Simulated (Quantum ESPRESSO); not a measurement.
# Bands by layer and vacuum level of monolayer CdCl2, part 4 of 6

Wanted: the bands by layer, the work function or ionisation potential, and valence spectra of monolayer CdCl2. Spin–orbit coupling is left out of the bands unless a step names it.

Quantum ESPRESSO 7.5; DFT, PBEsol, plane waves, ultrasoft GBRV pseudopotentials, scalar-relativistic.

So far, gap on the k-mesh (eV): step 2 (the crystal that the slab is cut from) 2.83.

## (6) Projected DOS and spectra

projwfc.x splits the states by atom and shell, which the spectra need, since each shell has its own cross section.

Contents of projwfc.in:

```
&projwfc
  prefix = 'pes'
  outdir = './tmp'
  filpdos = 'pes'
  ngauss = 0
  degauss = 0.00882
  DeltaE = 0.05
  Emin = -32.61
  Emax = 9.39
/
```

Command:

```bash
> OMP_NUM_THREADS=1 mpirun -n 4 projwfc.x -in projwfc.in > projwfc.out
```

Output:

```text
[banner, memory and clock lines left out]
Program PROJWFC v.7.5 starts

          URL

     ./tmp/pes.save/

     IMPORTANT: XC functional enforced from input :
     Exchange-correlation= PBESOL
                           (   1   4  10   8   0   0   0)
     Any further DFT definition will be discarded
     Please, verify this is what you really want

     Check: negative core charge=   -0.000001

     negative rho (up, down):  5.067E-02 0.000E+00

     Gaussian broadening (read from input): ngauss,degauss=   0    0.008820

     Calling projwave ....
     one sub-group per band group will be used

     linear algebra parallelized on   4 procs

  Problem Sizes
  natomwfc =           17
  nx       =            9
  nbnd     =           21
  nkstot   =           34
  npwx     =         1963
  nkb      =           54

     Atomic states used for projection
     (read from pseudopotential files):

     state #   1: atom   1 (Cl ), wfc  1 (l=0 m= 1)
     state #   2: atom   1 (Cl ), wfc  2 (l=1 m= 1)
     state #   3: atom   1 (Cl ), wfc  2 (l=1 m= 2)
     state #   4: atom   1 (Cl ), wfc  2 (l=1 m= 3)
     state #   5: atom   2 (Cd ), wfc  1 (l=2 m= 1)
     state #   6: atom   2 (Cd ), wfc  1 (l=2 m= 2)
     state #   7: atom   2 (Cd ), wfc  1 (l=2 m= 3)
     state #   8: atom   2 (Cd ), wfc  1 (l=2 m= 4)
     state #   9: atom   2 (Cd ), wfc  1 (l=2 m= 5)
     state #  10: atom   2 (Cd ), wfc  2 (l=0 m= 1)
     state #  11: atom   2 (Cd ), wfc  3 (l=1 m= 1)
     state #  12: atom   2 (Cd ), wfc  3 (l=1 m= 2)
     state #  13: atom   2 (Cd ), wfc  3 (l=1 m= 3)
     state #  14: atom   3 (Cl ), wfc  1 (l=0 m= 1)
     state #  15: atom   3 (Cl ), wfc  2 (l=1 m= 1)
     state #  16: atom   3 (Cl ), wfc  2 (l=1 m= 2)
     state #  17: atom   3 (Cl ), wfc  2 (l=1 m= 3)

 k =   0.0000000000  0.0000000000  0.0000000000
==== e(   1) =   -18.21054 eV ====
     psi = 0.432*[#  14]+0.427*[#   1]+0.136*[#  10]+0.002*[#   2]+0.002*[#  15]

    |psi|^2 = 0.999
==== e(   2) =   -17.98800 eV ====
     psi = 0.416*[#   1]+0.410*[#  14]+0.141*[#  11]+0.030*[#   8]+0.001*[#   2]
          +0.001*[#  15]
    |psi|^2 = 0.999
==== e(   3) =   -11.39100 eV ====
     psi = 0.605*[#   7]+0.306*[#   6]+0.053*[#  17]+0.027*[#   3]+0.004*[#   4]
          +0.002*[#  16]+0.001*[#  13]
    |psi|^2 = 0.998
==== e(   4) =   -11.38974 eV ====
     psi = 0.605*[#   6]+0.306*[#   7]+0.053*[#   3]+0.026*[#  17]+0.004*[#  16]
          +0.002*[#   4]+0.001*[#  12]
    |psi|^2 = 0.998
==== e(   5) =   -11.18011 eV ====
     psi = 0.898*[#   8]+0.033*[#  15]+0.032*[#   2]+0.013*[#  11]+0.011*[#   1]
          +0.011*[#  14]
    |psi|^2 = 0.998
==== e(   6) =   -11.12607 eV ====
     psi = 0.960*[#   5]+0.016*[#   2]+0.015*[#  15]+0.005*[#  10]
    |psi|^2 = 0.997
==== e(   7) =   -10.88117 eV ====
     psi = 0.999*[#   9]
    |psi|^2 = 0.999
==== e(   8) =    -7.39133 eV ====
     psi = 0.348*[#  15]+0.348*[#   2]+0.205*[#  10]+0.036*[#   5]+0.030*[#   1]
          +0.030*[#  14]
    |psi|^2 = 0.997
==== e(   9) =    -5.82960 eV ====
     psi = 0.418*[#   3]+0.230*[#  16]+0.138*[#  17]+0.076*[#  12]+0.076*[#   4]
          +0.027*[#   6]+0.025*[#  13]+0.009*[#   7]
    |psi|^2 = 0.999
==== e(  10) =    -5.82580 eV ====
     psi = 0.417*[#  17]+0.230*[#   4]+0.137*[#   3]+0.077*[#  16]+0.076*[#  13]
          +0.028*[#   7]+0.025*[#  12]+0.009*[#   6]
    |psi|^2 = 0.999
==== e(  11) =    -5.32302 eV ====
     psi = 0.465*[#   2]+0.465*[#  15]+0.067*[#   8]
    |psi|^2 = 0.998
==== e(  12) =    -4.86878 eV ====
     psi = 0.651*[#  16]+0.292*[#   3]+0.050*[#   6]+0.003*[#   4]+0.001*[#  17]

    |psi|^2 = 0.999
==== e(  13) =    -4.86722 eV ====
     psi = 0.652*[#   4]+0.292*[#  17]+0.050*[#   7]+0.003*[#  16]+0.001*[#   3]

    |psi|^2 = 0.999
==== e(  14) =    -1.19448 eV ====
     psi = 0.631*[#  10]+0.124*[#   2]+0.124*[#  15]+0.039*[#   1]+0.039*[#  14]

    |psi|^2 = 0.958
==== e(  15) =     1.11829 eV ====
     psi = 0.786*[#  11]+0.071*[#  14]+0.071*[#   1]+0.003*[#   8]
    |psi|^2 = 0.931
==== e(  16) =     2.53488 eV ====
     psi = 0.005*[#  10]+0.001*[#   2]+0.001*[#  15]
    |psi|^2 = 0.008
[...]
psi = 0.006*[#  10]+0.002*[#   2]+0.002*[#  15]
[...]
psi = 0.001*[#  12]
[...]
psi = 0.009*[#  11]
[...]
psi = 0.741*[#  12]+0.062*[#   3]+0.029*[#  16]+0.011*[#  13]
[...]
k =   0.0000009511  0.1250444844  0.0000000000
[...]
psi = 0.434*[#   1]+0.419*[#  14]+0.118*[#  10]+0.022*[#  13]+0.002*[#   7]
          +0.002*[#   2]+0.002*[#  15]
[...]
psi = 0.419*[#  14]+0.410*[#   1]+0.131*[#  11]+0.028*[#   8]+0.006*[#  13]
          +0.003*[#   7]+0.001*[#   2]+0.001*[#  15]
[...]
psi = 0.862*[#   6]+0.075*[#   3]+0.042*[#   7]+0.006*[#   8]+0.005*[#  16]
          +0.004*[#  17]+0.002*[#   5]+0.002*[#  12]
[...]
psi = 0.711*[#   7]+0.118*[#   8]+0.068*[#  17]+0.050*[#   6]+0.032*[#   5]
          +0.005*[#   2]+0.005*[#   4]+0.004*[#   3]+0.002*[#  10]
[...]
psi = 0.720*[#   8]+0.143*[#   7]+0.037*[#   2]+0.036*[#   5]+0.022*[#  15]
          +0.012*[#  14]+0.011*[#  11]+0.011*[#   1]+0.005*[#  17]+0.001*[#  10]

[...]
+0.004*[#  10]+0.002*[#  13]+0.001*[#  14]
[...]
psi = 0.996*[#   9]+0.002*[#  16]
[...]
+0.027*[#   1]+0.026*[#   5]+0.005*[#   7]+0.002*[#  13]+0.001*[#  11]

[...]
+0.017*[#  11]+0.005*[#   5]+0.003*[#  10]+0.002*[#   1]+0.001*[#   8]

[...]
psi = 0.576*[#   3]+0.285*[#  16]+0.096*[#  12]+0.040*[#   6]
[...]
+0.003*[#  11]+0.002*[#   7]
[...]
+0.001*[#   5]+0.001*[#   8]+0.001*[#  11]+0.001*[#  14]
[...]
psi = 0.678*[#  16]+0.273*[#   3]+0.046*[#   6]+0.001*[#   9]
[...]
+0.033*[#  14]+0.024*[#  17]+0.006*[#   4]+0.003*[#  11]
[...]
+0.001*[#  10]+0.001*[#   4]
[...]
psi = 0.016*[#  13]+0.010*[#  10]+0.003*[#  17]+0.001*[#   2]
[...]
+0.001*[#  14]
[...]
+0.003*[#  15]
[...]
psi = 0.009*[#  11]+0.004*[#  13]+0.002*[#  12]+0.001*[#  14]
[...]
psi = 0.755*[#  12]+0.063*[#   3]+0.026*[#  16]+0.002*[#  13]
[...]
k =   0.0000019022  0.2500889688  0.0000000000
[...]
+0.002*[#  11]+0.002*[#   2]+0.001*[#   8]+0.001*[#  15]
[...]
+0.001*[#   1]
[...]
+0.003*[#   2]
[...]
psi = 0.009*[#  11]+0.004*[#  12]+0.001*[#   1]
[...]
psi = 0.762*[#  13]+0.063*[#  17]+0.026*[#   4]
[...]
k =   0.1250009496  0.1248460055  0.0000000000
[...]
+0.002*[#   6]+0.002*[#   7]+0.002*[#   2]+0.002*[#  15]
[...]
+0.006*[#  13]+0.003*[#   6]+0.002*[#   7]+0.001*[#   2]+0.001*[#  15]

[...]
+0.004*[#  10]+0.004*[#   8]+0.003*[#  16]+0.003*[#   4]+0.002*[#   2]
          +0.002*[#  15]
[...]
+0.002*[#  12]+0.002*[#  13]
[...]
+0.010*[#   5]+0.006*[#  10]+0.002*[#   9]
[...]
+0.009*[#   4]+0.009*[#  16]+0.001*[#   1]
[...]
k =   0.1250019007  0.2498904899  0.0000000000
[...]
+0.003*[#   5]+0.003*[#   6]+0.001*[#  13]
[...]
+0.004*[#  13]+0.003*[#   9]+0.002*[#  14]
[...]
+0.005*[#   9]+0.003*[#  15]+0.001*[#   8]
[...]
k =   0.1250028518  0.3749349743  0.0000000000
[...]
k =   0.1249961941 -0.5003764164  0.0000000000
[...]
psi = 0.013*[#  13]+0.002*[#  14]+0.001*[#  15]
[...]
psi = 0.001*[#  13]
[...]
psi = 0.030*[#  12]+0.002*[#  11]+0.001*[#   1]
[...]
k =   0.1249971452 -0.3753319320  0.0000000000
[...]
k =   0.1249980963 -0.2502874476  0.0000000000
[...]
k =   0.1249990474 -0.1252429632  0.0000000000
[...]
k =   0.2499999970 -0.0003969577  0.0000000000
[...]
psi = 0.991*[#   9]+0.007*[#   4]
[...]
psi = 0.780*[#  13]+0.064*[#  17]+0.016*[#   4]
[...]
k =   0.2500009481  0.1246475267  0.0000000000
[...]
k =   0.2500018992  0.2496920111  0.0000000000
[...]
psi = 0.010*[#  12]+0.007*[#  11]+0.003*[#  10]+0.001*[#  13]
[...]
psi = 0.865*[#  14]+0.096*[#  13]+0.036*[#   7]+0.001*[#  15]
[...]
psi = 0.004*[#  13]+0.001*[#   4]+0.001*[#  16]
[...]
psi = 0.005*[#  13]+0.001*[#  10]+0.001*[#   4]+0.001*[#  11]
[...]
psi = 0.010*[#  12]+0.007*[#  11]+0.003*[#  10]+0.001*[#  13]
[...]
k =   0.2499990459 -0.1254414421  0.0000000000
[...]
k =   0.3749999955 -0.0005954365  0.0000000000
[...]
psi = 0.915*[#   7]+0.079*[#  17]+0.002*[#  13]
[...]
psi = 0.986*[#   9]+0.012*[#   4]
[...]
psi = 0.887*[#   4]+0.087*[#  17]+0.013*[#   7]+0.011*[#   9]
[...]
psi = 0.007*[#  11]+0.003*[#  12]+0.001*[#   2]
[...]
psi = 0.005*[#  11]
[...]
psi = 0.781*[#  13]+0.063*[#  17]+0.005*[#   4]
[...]
k =   0.3750009466  0.1244490479  0.0000000000
[...]
+0.001*[#   2]
[...]
k =   0.3750018977  0.2494935322  0.0000000000
[...]
+0.001*[#   6]
[...]
+0.003*[#   3]
[...]
psi = 0.005*[#  12]+0.001*[#  10]+0.001*[#  16]+0.001*[#  11]
[...]
psi = 0.010*[#  13]+0.007*[#  11]+0.003*[#  10]+0.001*[#  12]
[...]
k =   0.3750028487  0.3745380166  0.0000000000
[...]
+0.001*[#  13]
[...]
+0.001*[#   8]
[...]
+0.005*[#  16]+0.004*[#   4]+0.003*[#   6]+0.003*[#   7]
[...]
psi = 0.002*[#  10]
[...]
psi = 0.009*[#  10]
[...]
k =   0.3749961911 -0.5007733741  0.0000000000
[...]
+0.008*[#   1]+0.007*[#   6]+0.005*[#  11]+0.002*[#  12]
[...]
+0.014*[#   6]+0.011*[#   2]+0.004*[#  10]
[...]
+0.010*[#   1]+0.005*[#   5]+0.005*[#  11]+0.001*[#   3]
[...]
+0.002*[#  13]
[...]
+0.010*[#  11]+0.006*[#   6]+0.001*[#  13]
[...]
+0.002*[#  17]
[...]
psi = 0.004*[#  13]+0.002*[#  15]
[...]
psi = 0.054*[#  11]+0.017*[#  10]+0.012*[#   3]+0.002*[#  17]
[...]
k =   0.3749971422 -0.3757288897  0.0000000000
[...]
+0.016*[#   6]+0.015*[#   7]+0.004*[#   8]
[...]
+0.003*[#  11]
[...]
+0.002*[#  15]+0.001*[#   1]+0.001*[#  14]
[...]
+0.017*[#   1]+0.016*[#  14]+0.001*[#  12]+0.001*[#  13]
[...]
+0.004*[#   1]+0.004*[#  14]+0.002*[#   6]+0.002*[#   7]
[...]
+0.006*[#   7]+0.003*[#  12]+0.003*[#  13]+0.003*[#   8]
[...]
+0.011*[#  16]+0.002*[#   7]+0.002*[#   6]
[...]
+0.003*[#   4]+0.003*[#   6]+0.003*[#   7]
[...]
+0.001*[#   2]+0.001*[#  15]
[...]
+0.002*[#   1]+0.002*[#  14]
[...]
psi = 0.002*[#  10]
[...]
psi = 0.009*[#  10]
[...]
k =   0.3749980933 -0.2506844053  0.0000000000
[...]
+0.018*[#  13]+0.008*[#   8]+0.007*[#   7]+0.001*[#  10]
[...]
+0.002*[#   2]+0.002*[#  16]+0.002*[#   1]
[...]
+0.003*[#  12]+0.001*[#   8]
[...]
+0.002*[#  10]+0.002*[#  16]
[...]
+0.015*[#  14]+0.013*[#  15]+0.010*[#   1]+0.002*[#  11]
[...]
+0.007*[#   7]+0.007*[#  13]
    |psi|^2 = 0.995
==== e(   9) =    -6.62944 eV ====
     psi = 0.238*[#   2]+0.230*[#  17]+0.158*[#   3]+0.137*[#  16]+0.096*[#  12]
[...]
+0.005*[#  10]+0.004*[#  14]+0.003*[#   8]+0.003*[#   4]+0.002*[#   9]
          +0.002*[#  15]+0.001*[#   5]
    |psi|^2 = 0.996
==== e(  10) =    -6.25436 eV ====
     psi = 0.389*[#  17]+0.181*[#   2]+0.178*[#  16]+0.046*[#  12]+0.041*[#  13]
          +0.035*[#  11]+0.030*[#   4]+0.026*[#   7]+0.023*[#  15]+0.010*[#   3]
          +0.008*[#  10]+0.008*[#   1]+0.008*[#   8]+0.008*[#   5]+0.007*[#   9]

    |psi|^2 = 0.997
==== e(  11) =    -5.80091 eV ====
     psi = 0.579*[#  15]+0.127*[#   3]+0.102*[#   4]+0.063*[#  16]+0.041*[#  13]
          +0.031*[#   8]+0.019*[#   2]+0.011*[#  11]+0.008*[#   5]+0.007*[#   7]
          +0.005*[#  14]+0.002*[#   6]+0.002*[#  12]
    |psi|^2 = 0.998
==== e(  12) =    -5.52275 eV ====
     psi = 0.499*[#  16]+0.352*[#   2]+0.074*[#   4]+0.025*[#   6]+0.021*[#  17]
          +0.010*[#   9]+0.004*[#   3]+0.003*[#   8]+0.002*[#   7]+0.001*[#   5]
          +0.001*[#  15]+0.001*[#  13]
    |psi|^2 = 0.996
==== e(  13) =    -5.35440 eV ====
     psi = 0.754*[#   4]+0.123*[#  15]+0.051*[#  16]+0.024*[#   2]+0.016*[#  17]
          +0.011*[#   7]+0.007*[#   9]+0.003*[#   8]+0.003*[#   3]+0.002*[#  12]

    |psi|^2 = 0.997
==== e(  14) =     0.61354 eV ====
     psi = 0.549*[#  10]+0.112*[#   3]+0.075*[#  15]+0.073*[#  17]+0.053*[#  13]
          +0.032*[#  14]+0.029*[#   2]+0.026*[#  12]+0.011*[#   1]+0.004*[#  11]
          +0.004*[#  16]+0.002*[#   4]
    |psi|^2 = 0.971
==== e(  15) =     2.37608 eV ====
     psi = 0.614*[#  12]+0.070*[#   2]+0.053*[#   1]+0.044*[#  16]+0.040*[#  10]
          +0.029*[#   3]+0.004*[#   4]+0.004*[#   6]+0.003*[#  13]+0.002*[#  11]

    |psi|^2 = 0.864
==== e(  16) =     2.75056 eV ====
     psi = 0.593*[#  13]+0.074*[#  17]+0.059*[#  11]+0.041*[#  10]+0.024*[#  15]
```

Wall time 1.9 s (4 MPI ranks of Intel Xeon Platinum 8488C (Sapphire Rapids), shared host); 6.4 s of CPU time.

This step gave:

```yaml
zero_of_energy: valence-band maximum
gap_from_the_dos_mesh: 3.673 eV
share_of_occupied_states_in_no_projected_shell: 0.0023 of the occupied states in the window
```

The DOS has structure finer than the step of the table below, so its rows give means over 1 eV, whole bins alone (the curve runs from -13.7 to 9.52 eV). Peaks (eV: height): total -13.1: 13.8, -6.1: 18.6, -0.7: 9.06, 9.1: 5.59; Cl 3p -3.2: 2.4, -1.8: 3.14, -0.7: 8.40, -0.2: 4.88; Cd 4d -6.1: 17.9; Cl 3s -13.1: 11.8; Cd 5p -13.1: 1.37, 7.2: 2.56, 7.6: 2.31, 8.1: 1.14.

The DOS by E, zero at the valence-band maximum; means over each step; values in states/eV/cell:

| E (eV) | total | Cl 3p | Cd 4d | Cl 3s | Cd 5p | Cd 5s |
| --- | --- | --- | --- | --- | --- | --- |
| -13 | 3.99 | 0.0103 | 0.101 | 3.40 | 0.359 | 0.112 |
| -12 | 0 | 0 | 0 | 0 | 0 | 0 |
| -11 | 0 | 0 | 0 | 0 | 0 | 0 |
| -10 | 0 | 0 | 0 | 0 | 0 | 0 |
| -9 | 0 | 0 | 0 | 0 | 0 | 0 |
| -8 | 0 | 0 | 0 | 0 | 0 | 0 |
| -7 | 1.14 | 0.0888 | 1.04 | 0.00186 | 0.00103 | 0.00218 |
| -6 | 8.87 | 0.358 | 8.37 | 0.0810 | 0.0274 | 0.0158 |
| -5 | 0 | 0 | 0 | 0 | 0 | 0 |
| -4 | 0.0488 | 0.0323 | 6.8e-4 | 6.1e-4 | 0.00297 | 0.0120 |
| -3 | 1.89 | 1.26 | 0.0500 | 0.0598 | 0.0506 | 0.461 |
| -2 | 1.87 | 1.45 | 0.0519 | 0.0238 | 0.316 | 0.0165 |
| -1 | 5.71 | 5.09 | 0.264 | 0.0195 | 0.315 | 0.0140 |
| 0 | 2.47 | 2.37 | 0.0932 | 0.00157 | 0.00631 | 0.00129 |
| 1 | 0 | 0 | 0 | 0 | 0 | 0 |
| 2 | 0 | 0 | 0 | 0 | 0 | 0 |
| 3 | 0.00152 | 3.8e-4 | 0 | 1.2e-4 | 0 | 9.6e-4 |
| 4 | 0.401 | 0.105 | 1.4e-4 | 0.0306 | 0.0222 | 0.229 |
| 5 | 1.11 | 0.297 | 3.3e-4 | 0.0658 | 0.0888 | 0.632 |
| 6 | 0.644 | 0.146 | 0.00119 | 0.0329 | 0.150 | 0.278 |
| 7 | 2.17 | 0.255 | 0.00841 | 0.135 | 1.34 | 0.0420 |
| 8 | 2.87 | 0.202 | 0.00601 | 0.0316 | 1.05 | 0.0690 |
| 9 | 3.82 | 0.0800 | 0.00205 | 0.0311 | 0.608 | 0.0238 |

Sums over each group's atoms; a table of it gives point samples, which can step over narrow peaks. The DOS of the group by E, zero at the valence-band maximum; values in states/eV:

| E (eV) | layer 2: Cd 4d | layer 3: Cl 3p | layer 1: Cl 3p | layer 2: Cd 5p | layer 2: Cd 5s | layer 1: Cl 3s | layer 3: Cl 3s |
| --- | --- | --- | --- | --- | --- | --- | --- |
| -13 | 0.269 | 0.0101 | 0.0102 | 0.897 | 0.114 | 3.86 | 3.82 |
| -12 | 0 | 0 | 0 | 0 | 0 | 0 | 0 |
| -11 | 0 | 0 | 0 | 0 | 0 | 0 | 0 |
| -10 | 0 | 0 | 0 | 0 | 0 | 0 | 0 |
| -9 | 0 | 0 | 0 | 0 | 0 | 0 | 0 |
| -8 | 0 | 0 | 0 | 0 | 0 | 0 | 0 |
| -7 | 0.00356 | 1.6e-4 | 1.6e-4 | 4.0e-6 | 3.8e-6 | 0 | 0 |
| -6 | 13.6 | 0.158 | 0.158 | 0.0535 | 0.0114 | 0.0983 | 0.0984 |
| -5 | 0 | 0 | 0 | 0 | 0 | 0 | 0 |
| -4 | 0 | 5.1e-6 | 5.1e-6 | 0 | 3.7e-6 | 0 | 0 |
| -3 | 0.0378 | 0.482 | 0.481 | 0.0343 | 0.355 | 0.0246 | 0.0247 |
| -2 | 0.0410 | 0.666 | 0.665 | 0.312 | 0.00192 | 0.0105 | 0.0105 |
| -1 | 0.281 | 2.51 | 2.50 | 0.409 | 0.0270 | 0.0112 | 0.0112 |
| 0 | 0.0977 | 1.31 | 1.32 | 0.00167 | 8.9e-4 | 3.8e-4 | 3.8e-4 |
| 1 | 0 | 0 | 0 | 0 | 0 | 0 | 0 |
| 2 | 0 | 0 | 0 | 0 | 0 | 0 | 0 |
| 3 | 0 | 0 | 0 | 0 | 0 | 0 | 0 |
| 4 | 2.2e-4 | 0.0668 | 0.0668 | 0.0227 | 0.295 | 0.0198 | 0.0197 |
| 5 | 3.6e-4 | 0.178 | 0.178 | 0.104 | 0.800 | 0.0402 | 0.0402 |
| 6 | 0.00128 | 0.0748 | 0.0750 | 0.119 | 0.301 | 0.0122 | 0.0122 |
| 7 | 0.0105 | 0.139 | 0.139 | 1.47 | 0.0533 | 0.0701 | 0.0702 |
| 8 | 0.00338 | 0.0495 | 0.0496 | 0.509 | 0.0136 | 0.0108 | 0.0109 |
| 9 | 0.00239 | 0.0495 | 0.0494 | 0.698 | 0.0241 | 0.0169 | 0.0169 |

This run's widths, added to any smearing of the DOS itself: Gaussian 0.3 eV, Lorentzian 0.05 eV plus 0.05 an eV of depth. Table of intensity by binding energy, zero at the valence-band maximum; values in % of the maximum within 13 eV:

| binding energy (eV) | 21.2 eV | 40.8 eV | 1486.7 eV | 8047.8 eV |
| --- | --- | --- | --- | --- |
| -1 | 0.678 | 0.150 | 0.223 | 0.292 |
| 0 | 36.0 | 1.78 | 4.99 | 4.11 |
| 1 | 70.2 | 4.28 | 10.8 | 10.8 |
| 2 | 21.7 | 1.30 | 3.55 | 4.99 |
| 3 | 17.1 | 1.53 | 4.11 | 14.1 |
| 4 | 1.51 | 1.30 | 1.50 | 2.24 |
| 5 | 1.18 | 4.35 | 4.42 | 4.70 |
| 6 | 16.6 | 84.3 | 84.3 | 84.8 |
| 7 | 3.10 | 13.0 | 13.1 | 13.3 |
| 8 | 0.495 | 1.99 | 2.08 | 2.49 |
| 9 | 0.216 | 0.820 | 0.951 | 1.59 |
| 10 | 0.126 | 0.487 | 0.709 | 1.81 |
| 11 | 0.0847 | 0.407 | 0.880 | 3.24 |
| 12 | - | 0.691 | 2.33 | 10.6 |
| 13 | - | 4.37 | 18.0 | 86.1 |

Maxima picked by a test of local sharpness, so broad peaks and shoulders can be missing; peaks within 0.45 eV of a curve's cut are left out. Valence peaks, by row:

| photon energy (eV) | binding energy (eV) | height (% of the maximum within 13 eV) | main shell | its share (%) |
| --- | --- | --- | --- | --- |
| 21.2 | 6.254 | 20.88 | Cd 4d | 69.81 |
| 21.2 | 3.204 | 19.64 | Cl 3p | 98.69 |
| 21.2 | 1.704 | 36.45 | Cl 3p | 98.27 |
| 21.2 | 0.7038 | 100 | Cl 3p | 99.22 |
| 40.8 | 13.1 | 4.632 | Cl 3s | 77.75 |
| 40.8 | 6.204 | 100 | Cd 4d | 99.77 |
| 40.8 | 0.7038 | 5.748 | Cd 4d | 70.6 |
| 1487 | 13.1 | 19.14 | Cl 3s | 93.13 |
| 1487 | 6.204 | 100 | Cd 4d | 98.7 |
| 1487 | 3.204 | 4.661 | Cl 3p | 43.89 |
| 1487 | 0.7038 | 14.75 | Cl 3p | 70.95 |
| 8048 | 13.1 | 91.93 | Cl 3s | 95.9 |
| 8048 | 6.204 | 100 | Cd 4d | 95.94 |
| 8048 | 3.204 | 16.2 | Cd 5s | 71.44 |
| 8048 | 1.704 | 7.396 | Cl 3p | 36.93 |
| 8048 | 0.7538 | 13.08 | Cl 3p | 56.8 |

[end of part 4 of 6]

[Logs are printed without paths, hosts, clocks, repeated set-up lines and the standing remarks that a program may print on its own settings, such as how far it seeks lower states.]

[Hosts, paths, dates, database ids (printed as entryN), source tags and the programs' standing remarks are cut or masked in the printed files.]

[Maps of the electrostatic potential energy from the unnamed code leave out the sawtooth potential of an applied field or a dipole correction, so their vacuum need not be flat; work functions include it.]
